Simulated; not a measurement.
# Cd_i (6-fold void) (0) in a 72-atom cell of CdS (P6_3mc)

Aim: the structure, spin and electronic states of Cd_i (6-fold void) in CdS (P6_3mc) with charge 0. The model is a cell of 72 host atoms with 1 Cd put in.

Calculated with an electronic-structure code; plane-wave PAW DFT, r2SCAN; relaxation and single points of a defect supercell.

## Step 1: The structure

The cell holds 73 atoms: 37 Cd and 36 S. Its edges and angles: a = 12.492 Å, b = 12.492 Å, c = 13.535 Å, α = 90.0°, β = 90.0°, γ = 120.0°. It derives from CdS (space group P6_3mc). Nearest the centre at fractional (0.667, 0.667, 0.094): Cd73 at 0.00 Å, Cd66 at 2.72 Å, S68 at 2.72 Å, S60 at 2.72 Å, Cd58 at 2.72 Å, S36 at 2.72 Å, Cd34 at 2.72 Å, Cd65 at 3.20 Å.

Coordinates:

```xyz
73
Lattice="12.4917 0.0000 0.0000 -6.2458 10.8181 0.0000 0.0000 0.0000 13.5350" Properties=species:S:1:pos:R:3 pbc="T T T"
Cd    2.0819    1.2020    3.3845
Cd    0.0000    2.4040    0.0007
S     2.0819    1.2020    5.9344
S     0.0000    2.4040    2.5506
Cd    2.0819    1.2020   10.1520
Cd    0.0000    2.4040    6.7682
S     2.0819    1.2020   12.7019
S     0.0000    2.4040    9.3181
Cd    0.0000    4.8080    3.3845
Cd   -2.0819    6.0101    0.0007
S     0.0000    4.8080    5.9344
S    -2.0819    6.0101    2.5506
Cd    0.0000    4.8080   10.1520
Cd   -2.0819    6.0101    6.7682
S     0.0000    4.8080   12.7019
S    -2.0819    6.0101    9.3181
Cd   -2.0819    8.4141    3.3845
Cd   -4.1639    9.6161    0.0007
S    -2.0819    8.4141    5.9344
S    -4.1639    9.6161    2.5506
Cd   -2.0819    8.4141   10.1520
Cd   -4.1639    9.6161    6.7682
S    -2.0819    8.4141   12.7019
S    -4.1639    9.6161    9.3181
Cd    6.2458    1.2020    3.3845
Cd    4.1639    2.4040    0.0007
S     6.2458    1.2020    5.9344
S     4.1639    2.4040    2.5506
Cd    6.2458    1.2020   10.1520
Cd    4.1639    2.4040    6.7682
S     6.2458    1.2020   12.7019
S     4.1639    2.4040    9.3181
Cd    4.1639    4.8080    3.3845
Cd    2.0819    6.0101    0.0007
S     4.1639    4.8080    5.9344
S     2.0819    6.0101    2.5506
Cd    4.1639    4.8080   10.1520
Cd    2.0819    6.0101    6.7682
S     4.1639    4.8080   12.7019
S     2.0819    6.0101    9.3181
Cd    2.0819    8.4141    3.3845
Cd    0.0000    9.6161    0.0007
S     2.0819    8.4141    5.9344
S     0.0000    9.6161    2.5506
Cd    2.0819    8.4141   10.1520
Cd    0.0000    9.6161    6.7682
S     2.0819    8.4141   12.7019
S     0.0000    9.6161    9.3181
Cd   10.4097    1.2020    3.3845
Cd    8.3278    2.4040    0.0007
S    10.4097    1.2020    5.9344
S     8.3278    2.4040    2.5506
Cd   10.4097    1.2020   10.1520
Cd    8.3278    2.4040    6.7682
S    10.4097    1.2020   12.7019
S     8.3278    2.4040    9.3181
Cd    8.3278    4.8080    3.3845
Cd    6.2458    6.0101    0.0007
S     8.3278    4.8080    5.9344
S     6.2458    6.0101    2.5506
Cd    8.3278    4.8080   10.1520
Cd    6.2458    6.0101    6.7682
S     8.3278    4.8080   12.7019
S     6.2458    6.0101    9.3181
Cd    6.2458    8.4141    3.3845
Cd    4.1639    9.6161    0.0007
S     6.2458    8.4141    5.9344
S     4.1639    9.6161    2.5506
Cd    6.2458    8.4141   10.1520
Cd    4.1639    9.6161    6.7682
S     6.2458    8.4141   12.7019
S     4.1639    9.6161    9.3181
Cd    4.1639    7.2121    1.2757
```

Known beforehand: the electronic dielectric constant, (6.29, 6.29, 6.38), and the static one, (9.82, 9.82, 10.49), computed on the host (DFPT, PBEsol, on the r2SCAN cell), and a cell off the functional's own equilibrium shifts the ionic part.

The cell's shortest repeat is 12.5 Å.

## Step 2: Geometry, r2SCAN

Each atom starts 0.05 Å or so off its site in a random direction: a symmetric start keeps its symmetry, and would miss off-centre moves and Jahn–Teller distortions. Forces are taken at one point at (¼, ¼, ¼).

q0.relax/input.yaml

```yaml
crystal:
  lattice:
    - [4.16389211, -3.0e-08, 0.0]
    - [-2.08194603, 3.60603636, 0.0]
    - [0.0, 0.0, 6.76750658]
  atoms:
    - { symbol: Cd, position: [0.66666667, 0.33333333, 0.50010523] }
    - { symbol: Cd, position: [0.33333333, 0.66666667, 0.00010523] }
    - { symbol: S, position: [0.66666667, 0.33333333, 0.87689477] }
    - { symbol: S, position: [0.33333333, 0.66666667, 0.37689477] }
  supercell: [3, 3, 2]
  defects:
    - { interstitial: { symbol: Cd, position: [0.666667, 0.666667, 0.09425] } }
basis:
  ecutwfc: 500
  xc_grid: 2
hamiltonian:
  xc: r2scan
  pseudopotentials: { kind: paw, paw: { folder: soft_1 } }
kpoints:
  mp_grid: { grid: [1, 1, 1], shift: [0.25, 0.25, 0.25] }
scf:
  occupations: { method: fixed }
  max_iter: 80
output:
  forces: true
  charged_corrections: { epsilon: [6.29, 6.29, 6.38], static_epsilon: [9.82, 9.82, 10.49] }
relax:
  f_tol: 0.02
  max_steps: 80
  random_displacement: { amplitude: 0.05, seed: 5692 }
checkpoint:
  write: "../q0.relax.run"
  compress: false
  write_wavefunctions: true
  write_every: 100000
```

On the command line:

```sh
dft run input.yaml --threads 6 --pin off --max-ram 37683MiB --backend cuda --events-out ev --progress --plain --runs-dir out
```

Numbers of over 12 decimals in the logs are rounded to 6 here.

Output:

```text
[... repeated set-up lines and file paths are left out, and long positions are rounded to six places ...]
Engine: dft, x86_64-unknown-linux-gnu
Pseudopotentials: kind: paw
Pseudopotential: Cd, paw, valence charge 20, recommended cutoff 500 eV (meta_gga), soft_1/Cd.paw
Pseudopotential: S, paw, valence charge 6, recommended cutoff 500 eV (meta_gga), soft_1/S.paw
Functional definition: r2SCAN
  parameter k0 = 0.174
  parameter k1 = 0.065
  parameter a1 = 4.9479
  exchange = r2scan_x(k0 = k0, k1 = k1, a1 = a1)
  correlation = r2scan_c
device memory: the entry about to start is reckoned to put 8.6 GiB on a device that reports 72.5 GiB free
GPU FFT provider: cuFFT
GPU libraries: cuBLAS 13.8.2, cuFFT 12.4.0, cuSOLVER 12.3.4
Crystal: 73 atoms, lattice volume = 1829.072 Å³
Basis set: ecut = 500 eV, 46549 PW (Γ), exchange–correlation on 192×192×200 points (8 copies of the dense FFT grid, shifted against one another)
Bands: 574, of which v1, the nominal top of the filled ones, is band 478 counted from 1 (477 counted from 0)
Symmetry: 1 space group operations
k-points: 1
Non-local potential: Cd, projectors of the file, l = 0: 3, l = 1: 2, l = 2: 2, l = 3: 1
Non-local potential: S, projectors of the file, l = 0: 2, l = 1: 2, l = 2: 1
PAW form: soft (Blöchl's): semilocal exchange-correlation on the pseudo side does not see the compensation charge
PAW frozen core: Cd, regenerated for the run's functional (the file was generated under x = pbe(κ = 0.804, μ = 0.219515), c = pbe(β = 0.066725))
PAW frozen core: S, regenerated for the run's functional (the file was generated under x = pbe(κ = 0.804, μ = 0.219515), c = pbe(β = 0.066725))
PAW one-centre angular grid: Cd, 590 points (default); XC on 160 Gauss nodes
PAW one-centre angular grid: S, 302 points (default); XC on 160 Gauss nodes
Initial density: superposition of atomic densities (chi_scale 0.1, normalization cell, long waves kept (reshape's long-wave potential 0.18 eV rms))
Initial wavefunctions: pseudopotential atomic-orbital guess
GPU buffer pool allocated for 921600 grid points (all kernels)
GPU transforms: local potential and band sums: pruned to the plane-wave sphere, on 96×96×100
Functional: x = r2scan, c = r2scan; τ floored in thin density (d = 2e-4 eV/Å³)
iter 1 solved again at ethr=1.64e-3 eV; its pass at ethr=3.10e-3 eV (dr2=1.57e1 eV) is discarded
SCF iter   1: F=—  HF=-338589.388977 eV  |F-HF|=—  |Δ(HF+E_count)|=         —  Δρ=3.08e-2  dr2=1.57e1  dr2_τ=5.99e-1  ethr=1.64e-3  ⟨swp⟩=1.0  Hψ=2287  notcnv=0  defer=92
preconditioner: auto → Resta (q_TF=auto, 2.449 Å⁻¹)  ε∞=4.3  [insulator: Δε(μ)=1.236 eV  Ē_g=12.259 eV  n_scr=454 (ndim 8)  ℏωp=22.3 eV  f_vac=0.080  ε∞_Penn≈4.3]
SCF iter   2: F=—  HF=-338588.619731 eV  |F-HF|=—  |Δ(HF+E_count)|=   7.69e-1  Δρ=1.56e-2  dr2=3.71e0  dr2_τ=3.18e-1  ethr=1.64e-3  ⟨swp⟩=3.0  Hψ=782  notcnv=0  defer=93
SCF iter   3: F=—  HF=-338589.364923 eV  |F-HF|=—  |Δ(HF+E_count)|=   7.45e-1  Δρ=5.00e-3  dr2=4.14e-1  dr2_τ=8.97e-3  ethr=3.89e-4  ⟨swp⟩=3.0  Hψ=711  notcnv=0  defer=94
SCF iter   4: F=—  HF=-338589.428925 eV  |F-HF|=—  |Δ(HF+E_count)|=   6.40e-2  Δρ=9.91e-4  dr2=1.89e-2  dr2_τ=1.07e-3  ethr=4.33e-5  ⟨swp⟩=3.0  Hψ=816  notcnv=0  defer=94
SCF iter   5: F=—  HF=-338589.445876 eV  |F-HF|=—  |Δ(HF+E_count)|=   1.70e-2  Δρ=3.07e-4  dr2=2.10e-3  dr2_τ=1.10e-4  ethr=1.98e-6  ⟨swp⟩=2.0  Hψ=910  notcnv=0  defer=94
SCF iter   6: F=—  HF=-338589.454424 eV  |F-HF|=—  |Δ(HF+E_count)|=   8.55e-3  Δρ=8.42e-5  dr2=1.75e-4  dr2_τ=9.24e-6  ethr=2.20e-7  ⟨swp⟩=2.0  Hψ=1000  notcnv=0  defer=94
SCF iter   7: F=—  HF=-338589.454471 eV  |F-HF|=—  |Δ(HF+E_count)|=   4.75e-5  Δρ=3.54e-5  dr2=2.30e-5  dr2_τ=1.24e-6  ethr=1.83e-8  ⟨swp⟩=2.0  Hψ=955  notcnv=0  defer=94
SCF iter   8: F=-338589.454473 eV  HF=-338589.454473 eV  |F-HF|=7.90e-7  |Δ(HF+E_count)|=   2.21e-6  Δρ=1.03e-5  dr2=2.49e-6  dr2_τ=9.75e-8  ethr=1.05e-9  ⟨swp⟩=5.0  Hψ=1860  notcnv=0
SCF 1 converged in 8 iterations: F = -338589.454473 eV  dr2 = 2.49e-6
  greatest PAW one-centre occupation: 1.002 electrons in one spin orbital (limit 2), on the Cd atom at site 72 (counted from 0), in its partial waves of l = 0
relax step   1: F+E_penalty+E_count = -338589.45447263 eV  Δ(F+E_penalty+E_count) = +0.000e0 eV  max|allowed force component| = 1.309e0 eV/Å  Δτ_max = 0.0000 Å  (8 SCF iters, dr2 threshold 1.00e-5 eV, accepted)
[... the SCF cycles and remarks between the steps are left out from here to the last step ...]
relax step   2: F+E_penalty+E_count = -338590.75862331 eV  Δ(F+E_penalty+E_count) = -1.304e0 eV  max|allowed force component| = 2.363e-1 eV/Å  Δτ_max = 0.1916 Å  (6 SCF iters, dr2 threshold 1.00e-4 eV, accepted)
relax step   3: F+E_penalty+E_count = -338590.84441822 eV  Δ(F+E_penalty+E_count) = -8.579e-2 eV  max|allowed force component| = 1.561e-1 eV/Å  Δτ_max = 0.0852 Å  (7 SCF iters, dr2 threshold 3.49e-6 eV, accepted)
relax step   4: F+E_penalty+E_count = -338590.85329084 eV  Δ(F+E_penalty+E_count) = -8.873e-3 eV  max|allowed force component| = 6.750e-2 eV/Å  Δτ_max = 0.0563 Å  (7 SCF iters, dr2 threshold 1.52e-6 eV, accepted)
relax step   5: F+E_penalty+E_count = -338590.85637257 eV  Δ(F+E_penalty+E_count) = -3.082e-3 eV  max|allowed force component| = 1.111e-2 eV/Å  Δτ_max = 0.0195 Å  (6 SCF iters, dr2 threshold 8.52e-7 eV, accepted)
iter 1 solved again at ethr=3.21e-11 eV; its pass at ethr=3.10e-3 eV (dr2=3.07e-7 eV) is discarded
SCF iter   1: F=—  HF=-338590.856373 eV  |F-HF|=—  |Δ(HF+E_count)|=         —  Δρ=4.21e-6  dr2=3.06e-7  dr2_τ=1.76e-8  ethr=3.21e-11  ⟨swp⟩=2.0  Hψ=1527  notcnv=0  defer=89
SCF iter   2: F=-338590.856373 eV  HF=-338590.856373 eV  |F-HF|=3.47e-8  |Δ(HF+E_count)|=   3.03e-8  Δρ=1.59e-6  dr2=6.62e-8  dr2_τ=3.21e-9  ethr=1.05e-11  ⟨swp⟩=3.0  Hψ=1836  notcnv=0
SCF 6 converged in 2 iterations: F = -338590.856373 eV  dr2 = 6.62e-8
relax step   6: F+E_penalty+E_count = -338590.85637262 eV  Δ(F+E_penalty+E_count) = -5.565e-8 eV  max|allowed force component| = 1.110e-2 eV/Å  Δτ_max = 0.0000 Å  (2 SCF iters, accepted)
NSCF: frozen V_eff on 1 k-points
the band table was solved once a step of the walk had ended and its energy, with any forces and stress, was formed, with the checks that follow a solve (2794 applications of the Hamiltonian). They found nothing against the state; [...]
iter 1 solved again at ethr=6.94e-12 eV; its pass at ethr=3.10e-3 eV (dr2=6.63e-8 eV) is discarded
SCF iter   1: F=—  HF=-338590.856373 eV  |F-HF|=—  |Δ(HF+E_count)|=         —  Δρ=1.59e-6  dr2=6.62e-8  dr2_τ=3.20e-9  ethr=6.94e-12  ⟨swp⟩=2.0  Hψ=2074  notcnv=0
SCF iter   2: F=-338590.856373 eV  HF=-338590.856373 eV  |F-HF|=1.69e-8  |Δ(HF+E_count)|=   2.41e-8  Δρ=1.06e-6  dr2=3.28e-8  dr2_τ=5.62e-10  ethr=6.92e-12  ⟨swp⟩=3.0  Hψ=1350  notcnv=0
SCF 7 converged in 2 iterations: F = -338590.856373 eV  dr2 = 3.28e-8
NSCF: frozen V_eff on 1 k-points
the band table was solved once a step of the walk had ended and its energy, with any forces and stress, was formed, with the checks that follow a solve (2012 applications of the Hamiltonian). They found nothing against the state; [...]
SCF converged after 2 iterations
Free energy (F): -338590.856373 eV
Harris-Foulkes:  -338590.856373 eV  (|F-HF|=1.69e-8)
Internal energy: -338590.856373 eV  (E = F + TS)
E sigma→0 (E₀):  -338590.856373 eV
Fermi energy:    8.227410 eV
--- Per-component energies (eV) ---
  E_band       = -19816.243297
  E_kinetic    = 20094.134002
  E_local      = -151019.117344  (includes V_loc(G=0)·N_el)
  E_nonlocal   = 5731.013950
  E_hartree    = 68848.275983
  E_xc         = -8518.593925
  E_vxc        = -11218.278849  (∫ρ·V_xc dr)
  E_paw        = -174721.958117  (= ΣΔE_a)
  E_vpaw       = -21802.176131  (= ΣTr[D̂ρ^β])
  E_aug_tail   = 0.000392  (compensation charges beyond the density's cutoff)
  E_vtau       = 701.626605  (kinetic-family band-sum trace: ∫τ·v_τ [+ j·A + Jᵃ·Aᵃ] dr)
  E_ewald      = -98979.763417
  E_core_change = -24.847897  (= ΣΔE_core)
  E_smearing   = -0.000000  (= −TS)
  E_closure    = -0.000000  (closes the sum)
  Σ components = -338590.856373   (vs F -338590.856373, Δ=0.00e0)
--- Forces (eV/Å), atoms counted from 1 ---
  atom   1  Cd     0.00130911    -0.00077764     0.00251713
  atom   2  Cd    -0.00093879    -0.00154969     0.00101293
  [... 31 atoms left out ...]
  atom  34  Cd     0.00568829     0.00115197     0.00847496
  [... 1 atom left out ...]
  atom  36  S      0.00356900     0.00706793     0.00099510
  [... 4 atoms left out ...]
  atom  41  Cd     0.00353472    -0.00161354     0.00124064
  [... 16 atoms left out ...]
  atom  58  Cd    -0.00374569     0.00033971     0.00906719
  [... 1 atom left out ...]
  atom  60  S     -0.00041482     0.00690519    -0.00118471
  [... 4 atoms left out ...]
  atom  65  Cd    -0.00706358     0.00390857     0.00192043
  atom  66  Cd    -0.00023392    -0.00316307     0.00558026
  [... 1 atom left out ...]
  atom  68  S      0.00531235    -0.00398921     0.00855949
  [... 2 atoms left out ...]
  atom  71  S      0.00841645     0.00307414     0.00067596
  [... 1 atom left out ...]
  atom  73  Cd    -0.00134797    -0.00651669    -0.00542132
  max |Σ_I F_I| component: 4.71e-3 eV/Å
--- Band table (eV) ---
  k-point 0: bands = ["-97.6257", "-97.6226", "-97.6186", "-97.5864", [... 566 left out ...] "14.0116", "14.0250", "14.0537", "14.1087"]
--- Relaxed structure (6 steps of the walk, 6 accepted, 0 SCFs on fresh bases) ---
  F+E_penalty+E_count = -338590.85637262 eV   max|allowed force component| = 1.110e-2 eV/Å
  atoms:
    - { symbol: Cd, position: [0.222950, 0.110999, 0.248366] }
    - { symbol: Cd, position: [0.111752, 0.222782, 0.000296] }
    [... 31 atoms left out ...]
    - { symbol: Cd, position: [0.442499, 0.555394, -0.006586] }
    [... 1 atom left out ...]
    - { symbol: S, position: [0.433972, 0.550961, 0.195931] }
    [... 4 atoms left out ...]
    - { symbol: Cd, position: [0.553946, 0.780281, 0.253499] }
    [... 16 atoms left out ...]
    - { symbol: Cd, position: [0.779351, 0.554821, -0.008158] }
    [... 1 atom left out ...]
    - { symbol: S, position: [0.783437, 0.550050, 0.194505] }
    [... 4 atoms left out ...]
    - { symbol: Cd, position: [0.892797, 0.779191, 0.252970] }
    - { symbol: Cd, position: [0.779198, 0.892228, -0.006783] }
    [... 1 atom left out ...]
    - { symbol: S, position: [0.783181, 0.900360, 0.195954] }
    [... 2 atoms left out ...]
    - { symbol: S, position: [0.895965, 0.781653, 0.929759] }
    [... 1 atom left out ...]
    - { symbol: Cd, position: [0.667547, 0.667304, 0.102249] }
```

Wall time 16 s (1 × NVIDIA H100 80GB HBM3 with 6 threads of AMD EPYC 7R13 (Zen 3), shared host); peak memory 3 GiB.

Step by step:

```
step  energy less that of the first step (eV)  largest force component (eV/Å)
   1                                   0.0000                          1.3095
   2                                  -1.3041                          0.2363
   3                                  -1.3899                          0.1561
   4                                  -1.3988                          0.0675
   5                                  -1.4019                          0.0111
   6                                  -1.4019                          0.0111
```

The atoms that moved most (Å, from the sites as typed, ahead of the random displacement, the mean shift of all atoms taken out):

```
atom      dx      dy      dz  length
 S68  -0.008   0.121   0.103   0.158
 S36  -0.106  -0.053   0.102   0.156
 S60   0.101  -0.063   0.083   0.145
 S71   0.060   0.038  -0.117   0.137
 S39  -0.002  -0.072  -0.114   0.135
Cd49   0.008   0.094   0.093   0.133
 S47  -0.068   0.043  -0.105   0.132
 Cd9  -0.077  -0.052   0.090   0.130
```

The largest force component ends at 0.0111 eV/Å, within the tolerance of 0.02 eV/Å. The energy fell by 1.40 eV, counted from the randomly displaced start.

Neighbours of Cd73 at the end:

```
atom  distance (Å)
 S60         2.814
 S68         2.822
 S36         2.827
Cd34         2.846
Cd66         2.846
Cd58         2.850
Cd65         3.178
Cd33         3.187
Cd41         3.194
```

(Continued in part 2 of 2.)

[Logs are printed without paths, hosts, clocks, repeated set-up lines and the standing remarks that a program may print on its own settings, such as how far it seeks lower states.]

[Hosts, paths, dates, database ids (printed as entryN), source tags and the programs' standing remarks are cut or masked in the printed files.]

[A defect's name tells the site on which it was built; relaxed atoms can leave that site.]

[For some hosts the program warned that the k-mesh of the response run may be too coarse for force constants and the static dielectric constant; such warnings are not shown here.]
